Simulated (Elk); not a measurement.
## TlBr: optical spectrum from first principles

Aim: the dielectric function of TlBr, and the optical constants that follow from it.

Main program and level: Elk 11.2.3 (patched build); DFT, PBE, all-electron APW+lo, Dirac cores, scalar-relativistic bands, independent-particle optical response without local fields.

### Step 1. The structure

Symmetry: Pm-3m, No. 221, cubic system. The conventional cell has a = 3.980 Å, b = 3.980 Å, c = 3.980 Å, α = 90.00°, β = 90.00°, γ = 90.00°. Nearest to Tl lie 8 Br at 3.45 Å. Br has 8 Tl at 3.45 Å nearest. Farther neighbours and most contacts between anions are not listed.

As a file:

```cif
data_structure
_symmetry_space_group_name_H-M 'Pm-3m'
_symmetry_Int_Tables_number 221
_cell_length_a 3.9800
_cell_length_b 3.9800
_cell_length_c 3.9800
_cell_angle_alpha 90.000
_cell_angle_beta 90.000
_cell_angle_gamma 90.000
_cell_volume 63.04
loop_
_atom_site_label
_atom_site_type_symbol
_atom_site_symmetry_multiplicity
_atom_site_Wyckoff_symbol
_atom_site_fract_x
_atom_site_fract_y
_atom_site_fract_z
_atom_site_occupancy
Tl1 Tl 1 a 0.00000 0.00000 0.00000 1
Br1 Br 1 b 0.50000 0.50000 0.50000 1
```

### Step 2. Ground state

The self-consistent density comes first; it also tells whether there is a gap, which decides the occupations and the need for a Drude term.

This step: DFT, PBE, all-electron APW+lo, Dirac cores, scalar-relativistic bands, ground state (Elk 11.2.3 (patched build)).

File elk.in:

```
tasks
  0
  120

xctype
  20

nempty
  14

lorbcnd
  .true.

rgkmax
  7.0

swidth
  0.0018375

maxscl
  100

epsengy
  1e-05

sppath
  './'

avec
  7.521109976011 0.000000000000 0.000000000000
  0.000000000000 7.521109976011 0.000000000000
  0.000000000000 0.000000000000 7.521109976011

atoms
  2
  'Tl.in'
  1
  0.000000000000 0.000000000000 0.000000000000   0.000 0.000 0.000
  'Br.in'
  1
  0.500000000000 0.500000000000 0.500000000000   0.000 0.000 0.000

ngridk
  9 9 9
```

Command:

```bash
$ OMP_NUM_THREADS=4 elk
```

Numbers of over 12 decimals in the logs are rounded to 6 here.

What it wrote:

```text
┌─────────────────────────┐
│ Elk code version 11.2.3 │
└─────────────────────────┘

All units are atomic (Hartree, Bohr, etc.)

┌─────────────────────────────────────────────────┐
│ Ground-state run starting from atomic densities │
└─────────────────────────────────────────────────┘

Lattice vectors :
   7.521109976       0.000000000       0.000000000
   0.000000000       7.521109976       0.000000000
   0.000000000       0.000000000       7.521109976

Reciprocal lattice vectors :
  0.8354066524       0.000000000       0.000000000
   0.000000000      0.8354066524       0.000000000
   0.000000000       0.000000000      0.8354066524

Unit cell volume      :    425.4473446
Brillouin zone volume :   0.5830338739

Muffin-tin inner radius fraction :   0.1000000000E-01

Nuclei treated as point charges

Species : 1 (Tl)
 parameters loaded from : Tl.in
 name : thallium
 nuclear charge    :   -81.00000000
 electronic charge :    81.00000000
 atomic mass :    372567.9643
 muffin-tin radius :    2.800000000
 number of radial points in muffin-tin :   1393
 inner part over the whole radius :   0.9893942913E-02
 number on inner part of muffin-tin    :   1000
 approximate nuclear radius :   0.1043008296E-03
 number of mesh points to nuclear radius :    525
 atomic positions (lattice), magnetic fields (Cartesian) :
  1 :   0.00000000  0.00000000  0.00000000    0.00000000  0.00000000  0.00000000

Species : 2 (Br)
 parameters loaded from : Br.in
 name : bromine
 nuclear charge    :   -35.00000000
 electronic charge :    35.00000000
 atomic mass :    145656.0816
 muffin-tin radius :    2.400000000
 number of radial points in muffin-tin :    993
 inner part over the whole radius :   0.9934012010E-02
 number on inner part of muffin-tin    :    703
 approximate nuclear radius :   0.7858070945E-04
 number of mesh points to nuclear radius :    344
 atomic positions (lattice), magnetic fields (Cartesian) :
  1 :   0.50000000  0.50000000  0.50000000    0.00000000  0.00000000  0.00000000

Total number of atoms per unit cell :    2
Total muffin-tin volume :    149.8581584
 ratio of muffin-tin to unit cell volume :   0.3522366758

Spin treatment :
 spin-unpolarised

Number of Bravais lattice symmetries :   48
Number of crystal symmetries         :   48
Crystal has inversion symmetry
Real symmetric eigensolver will be used

k-point grid :      9     9     9
k-point offset :    0.000000000       0.000000000       0.000000000
k-point set is reduced with full crystal symmetry group
Total number of k-points :       35

Muffin-tin radius times maximum |G+k| :    7.000000000
 using average radius
Maximum |G+k| for APW functions       :    2.692307692
Maximum (1/2)|G+k|²                   :    3.624260355
Maximum |G| for potential and density :    12.00000000
Constant for pseudocharge density :    8
 order of it for each species :   15  15
 order of it for pair densities of each species (exact exchange by exxq0 0: 15) :   11   8
Radial integration step length :    1

G-vector grid sizes :     30    30    30
Number of G-vectors :    12533

Maximum angular momentum used for
 APW functions            :    8
 outer part of muffin-tin :    6
 inner part of muffin-tin :    2

Total nuclear charge    :   -116.0000000
Total core charge       :    80.00000000
Total valence charge    :    36.00000000
Total excess charge     :    0.000000000
Total electronic charge :    116.0000000

Effective Wigner radius, rₛ :   0.9566793643

Number of empty states         :     28
Total number of valence states :     47
Total number of core states    :     80

Conduction state local-orbitals added automatically
Third-order local-orbitals added for an l without core states : F
Total number of local-orbitals :    130

Exchange-correlation functional :     20     0     0
 Perdew-Burke-Ernzerhof, Phys. Rev. Lett. 77, 3865 (1996)
 gradient requirement :    1
 generalised gradient approximation (GGA)

Smearing type :    3
 Fermi-Dirac
Smearing width :   0.1837500000E-02
Effective electronic temperature (K) :    580.2366081

Mixing type :    3
 Broyden mixing, J. Phys. A: Math. Gen. 17, L317 (1984)

Kohn-Sham potential initialised from atomic data

┌──────────────────────────────┐
│ Self-consistent loop started │
└──────────────────────────────┘

┌─────────────────┐
│ Loop number : 1 │
└─────────────────┘

Energies :
 Fermi                       :    -0.67474013911332E-02
 sum of occupied eigenvalues :     -14057.713517617
 electron kinetic            :      26186.958057319
 core electron kinetic       :      25720.597783994
 Coulomb                     :     -48608.440359757
 Coulomb potential           :     -39618.363167759
 nuclear-nuclear             :     -1770.8938715836
 electron-nuclear            :     -54083.897273376
 Hartree                     :      7246.3507852029
 Madelung                    :     -28799.258775877
 xc potential                :     -626.30840717703
 exchange                    :     -467.55777276216
 correlation                 :     -6.683872
 electron entropic           :    -0.38042682675880E-11
 total energy                :     -22895.723946933

Density of states at Fermi energy :   0.5440129431E-07
 (states/Hartree/unit cell)

Estimated indirect band gap :   0.8654975537E-01
 from k-point 5 to k-point 5
Estimated direct band gap   :   0.8654975537E-01
 at k-point 5

Charges :
 core                        :    80.00000000
 valence                     :    36.00000000
 interstitial                :    3.141647853
 muffin-tins (core leakage)
  species : 1 (Tl)
   atom 1                    :    79.24734549     (  0.3746955235E-04)
  species : 2 (Br)
   atom 1                    :    33.61100666     (  0.2254344794E-04)
 total in muffin-tins        :    112.8583521
 total calculated charge     :    116.0000294
 total charge                :    116.0000000
 error                       :   0.2941948989E-04

┌─────────────────┐
│ Loop number : 2 │
└─────────────────┘

Energies :
 Fermi                       :    -0.56655405330272E-02
 sum of occupied eigenvalues :     -14057.654242163
 electron kinetic            :      26186.230177024
 core electron kinetic       :      25720.118380721
 Coulomb                     :     -48608.467337914
 Coulomb potential           :     -39618.299321845
 nuclear-nuclear             :     -1770.8938715836
 electron-nuclear            :     -54084.011693641
 Hartree                     :      7246.4382273108
 Madelung                    :     -28799.317676991
 xc potential                :     -625.58509734214
 exchange                    :     -467.55839531355
 correlation                 :     -6.683909
 electron entropic           :    -0.38045577402005E-11
 total energy                :     -22896.479465352

Density of states at Fermi energy :   0.5440276452E-07
 (states/Hartree/unit cell)

Estimated indirect band gap :   0.8639215989E-01
 from k-point 5 to k-point 5
Estimated direct band gap   :   0.8639215989E-01
 at k-point 5

Charges :
 core                        :    80.00000000
 valence                     :    36.00000000
 interstitial                :    3.142595393
 muffin-tins (core leakage)
  species : 1 (Tl)
   atom 1                    :    79.24968533     (  0.3744069386E-04)
  species : 2 (Br)
   atom 1                    :    33.60771927     (  0.2255564640E-04)
 total in muffin-tins        :    112.8574046
 total calculated charge     :    116.0000294
 total charge                :    116.0000000
 error                       :   0.2937132034E-04

RMS change in Kohn-Sham potential (target) :   0.2073043576     (  0.1000000000E-05)
Absolute change in total energy (target)   :   0.7555184188     (  0.1000000000E-04)

[... 13 loops left out ...]

┌──────────────────┐
│ Loop number : 16 │
└──────────────────┘

Energies :
 Fermi                       :     0.112220
 sum of occupied eigenvalues :     -14047.161298522
 electron kinetic            :      26187.893779087
 core electron kinetic       :      25720.466292391
 Coulomb                     :     -48608.905292474
 Coulomb potential           :     -39614.992321290
 nuclear-nuclear             :     -1770.8938715836
 electron-nuclear            :     -54087.933776290
 Hartree                     :      7249.9223554002
 Madelung                    :     -28801.409131829
 xc potential                :     -620.06275631954
 exchange                    :     -467.57597320869
 correlation                 :     -6.685203
 electron entropic           :    -0.40770338527812E-11
 total energy                :     -22895.272689759

Density of states at Fermi energy :   0.5574444339E-07
 (states/Hartree/unit cell)

Estimated indirect band gap :   0.7841627131E-01
 from k-point 5 to k-point 5
Estimated direct band gap   :   0.7841627131E-01
 at k-point 5

Charges :
 core                        :    80.00000000
 valence                     :    36.00000000
 interstitial                :    3.154249752
 muffin-tins (core leakage)
  species : 1 (Tl)
   atom 1                    :    79.38648940     (  0.3634569253E-04)
  species : 2 (Br)
   atom 1                    :    33.45926085     (  0.2283960326E-04)
 total in muffin-tins        :    112.8457502
 total calculated charge     :    116.0000259
 total charge                :    116.0000000
 error                       :   0.2586833732E-04

RMS change in Kohn-Sham potential (target) :   0.1260300865E-07 (  0.1000000000E-05)
Absolute change in total energy (target)   :   0.1043750672E-05 (  0.1000000000E-04)

Convergence targets achieved

┌──────────────────┐
│ Loop number : 17 │
└──────────────────┘

Energies :
 Fermi                       :     0.112220
 sum of occupied eigenvalues :     -14047.161298748
 electron kinetic            :      26187.893778295
 core electron kinetic       :      25720.466291912
 Coulomb                     :     -48608.905292355
 Coulomb potential           :     -39614.992321042
 nuclear-nuclear             :     -1770.8938715836
 electron-nuclear            :     -54087.933776212
 Hartree                     :      7249.9223554410
 Madelung                    :     -28801.409131834
 xc potential                :     -620.06275600129
 exchange                    :     -467.57597320825
 correlation                 :     -6.685203
 electron entropic           :    -0.40770340331697E-11
 total energy                :     -22895.272690432

Density of states at Fermi energy :   0.5574445434E-07
 (states/Hartree/unit cell)

Estimated indirect band gap :   0.7841626959E-01
 from k-point 5 to k-point 5
Estimated direct band gap   :   0.7841626959E-01
 at k-point 5

Charges :
 core                        :    80.00000000
 valence                     :    36.00000000
 interstitial                :    3.154249737
 muffin-tins (core leakage)
  species : 1 (Tl)
   atom 1                    :    79.38648941     (  0.3634569512E-04)
  species : 2 (Br)
   atom 1                    :    33.45926085     (  0.2283960275E-04)
 total in muffin-tins        :    112.8457503
 total calculated charge     :    116.0000259
 total charge                :    116.0000000
 error                       :   0.2586833202E-04

┌──────────────────────────────┐
│ Self-consistent loop stopped │
└──────────────────────────────┘

Wrote STATE.OUT
```

Elapsed: 11 s, on 4 threads of Arm Neoverse V2, shared host; peak memory 0.12 GiB.

Numbers from this step:

- total energy: -22895 Ha
- Fermi energy: 3.054 eV
- DOS at the Fermi level: 2.05e-9 states/eV/cell
- gap on the k-mesh: 2.134 eV
- direct gap on the mesh: 2.134 eV

There is a gap, 2.13 eV on this mesh (points off the mesh can give less), so no carriers' term is needed.

### Step 3. Independent particles

The spectrum is a sum over vertical transitions between filled and empty bands at the fixed density, so many empty bands are needed.

This step: DFT, PBE, all-electron APW+lo, Dirac cores, scalar-relativistic bands, independent-particle optical response without local fields (Elk 11.2.3 (patched build)).

elk.in: that of step 2 with these lines changed.

```diff
@@ -1,4 +1,6 @@
 tasks
-  0
-  120
+  121
+
+optcomp
+  1 1
 
@@ -17,9 +19,7 @@
 swidth
-  0.0018375
+  0.0036749
 
-maxscl
-  100
-
-epsengy
-  1e-05
+wplot
+  400 100 0
+  0.0 0.80849
```

Command:

```bash
$ OMP_NUM_THREADS=4 elk
```

What it wrote:

```text
┌─────────────────────────────────┐
│ Elk code version 11.2.3 started │
└─────────────────────────────────┘

Info(readinput): the functional depends on the density's gradient
 muffin-tin radial points multiplied by    2.00000
 (not where nrmtscf is given)

┌────────────────────┐
│ Current task : 121 │
└────────────────────┘

Info(dielectric):
 dielectric tensor written to EPSILON_ij.OUT
 optical conductivity written to SIGMA_ij.OUT
 for components
  i = 1, j = 1

┌──────────────────┐
│ Elk code stopped │
└──────────────────┘
```

Run time: 1.6 s. Hardware: 4 threads; peak memory 0.04 GiB; 6.6 s of CPU time.

Numbers from this step:

```
electronic dielectric constant ε∞, mean over x, y and z (by symmetry where fewer were run) : 6.480
main peak of Im epsilon, first axis                                                        : 4.801 eV
centre of weight of the strongest loss peak in the window                                  : 18.34 eV
```

Values under the direct gap are tails of Lorentzian lines. The Im ε, E ∥ x by photon energy; read off at these points:

| photon energy (eV) | Im ε, E ∥ x |
| --- | --- |
| 0.00 | 0 |
| 0.50 | 0.0264 |
| 1.00 | 0.0600 |
| 1.50 | 0.120 |
| 2.00 | 0.485 |
| 2.50 | 1.25 |
| 3.00 | 2.24 |
| 3.50 | 4.42 |
| 4.00 | 7.59 |
| 4.50 | 9.13 |
| 4.79 | 15.1 |
| 5.00 | 12.0 |
| 5.50 | 9.20 |
| 6.00 | 5.31 |
| 6.11 | 6.42 |
| 6.50 | 4.82 |
| 6.60 | 5.36 |
| 7.00 | 3.93 |
| 7.50 | 2.62 |
| 8.00 | 1.84 |
| 8.42 | 3.79 |
| 8.50 | 3.53 |
| 9.00 | 2.63 |
| 9.50 | 3.76 |
| 10.00 | 2.66 |
| 10.50 | 0.944 |
| 11.00 | 1.42 |
| 11.50 | 1.28 |
| 12.00 | 1.27 |
| 12.50 | 1.46 |
| 13.00 | 1.30 |
| 13.50 | 2.11 |
| 14.00 | 1.24 |
| 14.50 | 1.40 |
| 15.00 | 1.11 |
| 15.50 | 1.36 |
| 16.00 | 1.22 |
| 16.50 | 0.982 |
| 17.00 | 0.562 |
| 17.50 | 0.450 |
| 18.00 | 0.488 |
| 18.50 | 0.560 |
| 19.00 | 0.461 |
| 19.50 | 0.388 |
| 20.00 | 0.275 |
| 20.50 | 0.305 |
| 21.00 | 0.305 |
| 21.50 | 0.334 |

The Re ε, E ∥ x by photon energy:

| photon energy (eV) | Re ε, E ∥ x |
| --- | --- |
| 0 | 6.48 |
| 1 | 6.75 |
| 2 | 8.14 |
| 3 | 9.40 |
| 4 | 10.8 |
| 5 | -0.297 |
| 6 | -0.214 |
| 7 | -0.354 |
| 8 | 0.250 |
| 9 | 0.357 |
| 10 | -0.435 |
| 11 | 0.109 |
| 12 | 0.191 |
| 13 | 0.532 |
| 14 | -0.191 |
| 15 | 0.128 |
| 16 | 0.230 |
| 17 | -0.0177 |
| 18 | 0.250 |
| 19 | 0.150 |
| 20 | 0.315 |
| 21 | 0.514 |

Refractive index n and extinction k against photon energy:

| photon energy (eV) | n | k |
| --- | --- | --- |
| 0 | 2.55 | 0 |
| 1 | 2.60 | 0.0115 |
| 2 | 2.85 | 0.0848 |
| 3 | 3.09 | 0.363 |
| 4 | 3.47 | 1.09 |
| 5 | 2.42 | 2.48 |
| 6 | 1.60 | 1.66 |
| 7 | 1.34 | 1.47 |
| 8 | 1.03 | 0.897 |
| 9 | 1.23 | 1.07 |
| 10 | 1.06 | 1.25 |
| 11 | 0.874 | 0.810 |
| 12 | 0.858 | 0.739 |
| 13 | 0.984 | 0.660 |
| 14 | 0.729 | 0.849 |
| 15 | 0.791 | 0.705 |
| 16 | 0.858 | 0.712 |
| 17 | 0.522 | 0.538 |
| 18 | 0.632 | 0.386 |
| 19 | 0.563 | 0.409 |
| 20 | 0.605 | 0.227 |
| 21 | 0.745 | 0.204 |

The loss function −Im 1/ε at q → 0, E ∥ x has structure finer than the step of the table below, so its rows give means over 0.5 eV, whole bins alone (the curve runs from 0 to 21.9 eV). Peaks (eV: height): 7.92: 0.621, 10.56: 1.02, 17.55: 2.32, 19.09: 2.05.

Values under the direct gap are tails of Lorentzian lines. Loss function −Im 1/ε at q → 0, E ∥ x against energy loss; means over each step:

| energy loss (eV) | loss function −Im 1/ε at q → 0, E ∥ x |
| --- | --- |
| 0.5 | 6.2e-4 |
| 1.0 | 0.00133 |
| 1.5 | 0.00239 |
| 2.0 | 0.00830 |
| 2.5 | 0.0184 |
| 3.0 | 0.0307 |
| 3.5 | 0.0370 |
| 4.0 | 0.0471 |
| 4.5 | 0.0630 |
| 5.0 | 0.0821 |
| 5.5 | 0.123 |
| 6.0 | 0.168 |
| 6.5 | 0.214 |
| 7.0 | 0.236 |
| 7.5 | 0.310 |
| 8.0 | 0.517 |
| 8.5 | 0.300 |
| 9.0 | 0.387 |
| 9.5 | 0.318 |
| 10.0 | 0.378 |
| 10.5 | 0.714 |
| 11.0 | 0.672 |
| 11.5 | 0.689 |
| 12.0 | 0.732 |
| 12.5 | 0.655 |
| 13.0 | 0.600 |
| 13.5 | 0.489 |
| 14.0 | 0.754 |
| 14.5 | 0.759 |
| 15.0 | 0.875 |
| 15.5 | 0.810 |
| 16.0 | 0.822 |
| 16.5 | 0.890 |
| 17.0 | 1.64 |
| 17.5 | 2.00 |
| 18.0 | 1.67 |
| 18.5 | 1.47 |
| 19.0 | 1.81 |
| 19.5 | 1.61 |
| 20.0 | 1.47 |
| 20.5 | 0.895 |
| 21.0 | 0.919 |
| 21.5 | 0.828 |

The reflectivity at normal incidence, E ∥ x has structure finer than the step of the table below, so its rows give means over 0.5 eV, whole bins alone (the curve runs from 0 to 21.9 eV). Peaks (eV: height): 4.95: 46.8, 5.61: 44.6, 6.22: 43.9, 6.71: 37.6, 7.37: 39.0, 10.23: 39.9, 16.56: 34.1.

The reflectivity at normal incidence, E ∥ x by photon energy; means over each step:

| photon energy (eV) | reflectivity at normal incidence, E ∥ x (%) |
| --- | --- |
| 0.5 | 19.2 |
| 1.0 | 19.8 |
| 1.5 | 20.9 |
| 2.0 | 22.8 |
| 2.5 | 25.5 |
| 3.0 | 26.5 |
| 3.5 | 29.0 |
| 4.0 | 33.8 |
| 4.5 | 36.4 |
| 5.0 | 45.2 |
| 5.5 | 41.8 |
| 6.0 | 38.4 |
| 6.5 | 34.1 |
| 7.0 | 34.1 |
| 7.5 | 35.9 |
| 8.0 | 18.5 |
| 8.5 | 22.4 |
| 9.0 | 20.6 |
| 9.5 | 26.0 |
| 10.0 | 30.6 |
| 10.5 | 28.8 |
| 11.0 | 16.4 |
| 11.5 | 14.2 |
| 12.0 | 14.7 |
| 12.5 | 11.2 |
| 13.0 | 10.5 |
| 13.5 | 17.8 |
| 14.0 | 20.0 |
| 14.5 | 15.4 |
| 15.0 | 15.3 |
| 15.5 | 16.1 |
| 16.0 | 15.4 |
| 16.5 | 28.9 |
| 17.0 | 23.0 |
| 17.5 | 18.0 |
| 18.0 | 10.5 |
| 18.5 | 9.91 |
| 19.0 | 11.8 |
| 19.5 | 8.55 |
| 20.0 | 7.48 |
| 20.5 | 3.76 |
| 21.0 | 3.79 |
| 21.5 | 3.28 |

From ε follow the optical constants at some laser and lamp lines:

| wavelength (nm) | n | k | R (%) | 1/α |
| --- | --- | --- | --- | --- |
| 1550 | 2.58 | 0.009 | 19.5 | 14 µm |
| 800 | 2.69 | 0.024 | 21.0 | 2.6 µm |
| 532 | 2.91 | 0.110 | 24.0 | 385 nm |
| 450 | 2.93 | 0.388 | 24.8 | 92 nm |
| 405 | 3.16 | 0.457 | 27.8 | 70 nm |
| 365 | 3.21 | 0.502 | 28.6 | 58 nm |
| 308 | 3.47 | 1.161 | 34.9 | 21 nm |

Below the direct gap, k and the depth come from the tails of the Lorentzian lines, not from transitions.

### Step 4. Summary of results

```yaml
electronic_dielectric_constant_eps_infinity_mean_over_x_y_and_z_by_symmetry_where_fewer_were_run_independent_particles: 6.48
main_peak_of_im_epsilon_first_axis: 4.80 eV
centre_of_weight_of_the_strongest_loss_peak_in_the_window_first_axis: 18.3 eV
```

At this level (PBE, independent particles) TlBr has ε∞ = 6.48 and n = 2.58 at 1550 nm, and Im ε peaks at 4.8 eV. On the mesh the gap is 2.13 eV and the least direct gap 2.13 eV. Distinct maxima of Im ε, read by a parabola through the highest points, lie at 4.39 eV (9.9), 4.80 eV (15), 5.46 eV (9.7) and 6.13 eV (6.5). Excitons and phonon-assisted transitions are missing, and so are local fields; PBE gaps are as a rule too small, which pulls the onset down and ε∞ up, while the missing spin-orbit coupling works the other way with such heavy atoms. Spin-orbit coupling is left out although heavy atoms are present. The sum runs over mesh points, so small or evenly spaced maxima can still be ripples of the mesh.

[Machine, clock and banner lines and Python warnings are left out of the logs.]

[Logs are printed without paths, hosts, clocks, repeated set-up lines and the standing remarks that a program may print on its own settings, such as how far it seeks lower states.]

[Hosts, paths, dates, database ids (printed as entryN), source tags and the programs' standing remarks are cut or masked in the printed files.]
